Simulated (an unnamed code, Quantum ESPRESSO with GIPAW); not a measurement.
# CBrF3: reducing one 19F shielding tensor by hand

A GIPAW calculation (PBEsol, plane-wave PAW, Quantum ESPRESSO with GIPAW in a patched development version; no macroscopic shape term) gives this shielding tensor, in ppm and Cartesian axes, for one F site of CBrF3 (atom 9; bound to C; site symmetry 1):

```
     84.85        1.69       -2.04
     11.63      248.58       30.41
     -0.79       29.55       88.60
```

The cell is the P2_1/c form of a database entry, atoms relaxed, static and at 0 K.

**Task.** Find the isotropic shielding, the principal values, span and skew, and the reduced anisotropy and asymmetry.

1. The isotropic value is a third of the trace: (84.85 + 248.58 + 88.60) / 3 = 140.7 ppm.

2. Line positions depend to first order on the symmetric part alone, (σ + σᵀ)/2. The antisymmetric part, at most 5.0 ppm here, drops out. Less the isotropic value, the symmetric part is

```
    -55.83        6.66       -1.42
      6.66      107.90       29.98
     -1.42       29.98      -52.08
```

3. For this traceless matrix D, let p = tr(D²)/6 = 3227 and q = det(D)/2 = 182705. With φ = arccos(q / p^(3/2)) / 3 = 1.56°, the eigenvalues are 2√p cos(φ + 120°·m): 113.6, -54.1 and -59.5. So σ11 = 81.2, σ22 = 86.6 and σ33 = 254.2 ppm.

4. Span Ω = σ33 − σ11 = 173.0 ppm. Skew κ = 3(σ_iso − σ22)/Ω = 0.94.

5. In the Haeberlen order, zz is the value farthest from σ_iso (254.2), yy the nearest (86.6). The reduced anisotropy is σ_zz − σ_iso = 113.6 ppm and η = (σ_yy − σ_xx)/(σ_zz − σ_iso) = 0.05.

6. From the shielding alone, a static powder pattern of a rigid site is 173.0 ppm wide, with its peak 167.7 ppm from the most shielded edge; dipolar couplings among these abundant spins would blur it.

Measured cost of this study's runs, whether or not they are used above (PBEsol, CBrF3, 20 atoms, k-mesh 2×3×2, cutoff 65 Ry), all on 8 MPI ranks of Arm Neoverse N1, shared host:

| program | run | wall time |
| --- | --- | --- |
| Quantum ESPRESSO's pw.x | SCF | 3 min |
| Quantum ESPRESSO's gipaw.x | NMR shieldings | 33 min |

Each time is that of one step. Some steps read the files of earlier runs, which need not all be listed here.

[Banner, clock, file and message-heading lines were taken out of the pw.x and gipaw.x logs.]

[Logs are printed without paths, hosts, clocks, repeated set-up lines and the standing remarks that a program may print on its own settings, such as how far it seeks lower states.]

[Hosts, paths, dates, database ids (printed as entryN), source tags and the programs' standing remarks are cut or masked in the printed files.]

[This study's Quantum ESPRESSO runs used a patched development version (8.0dev).]
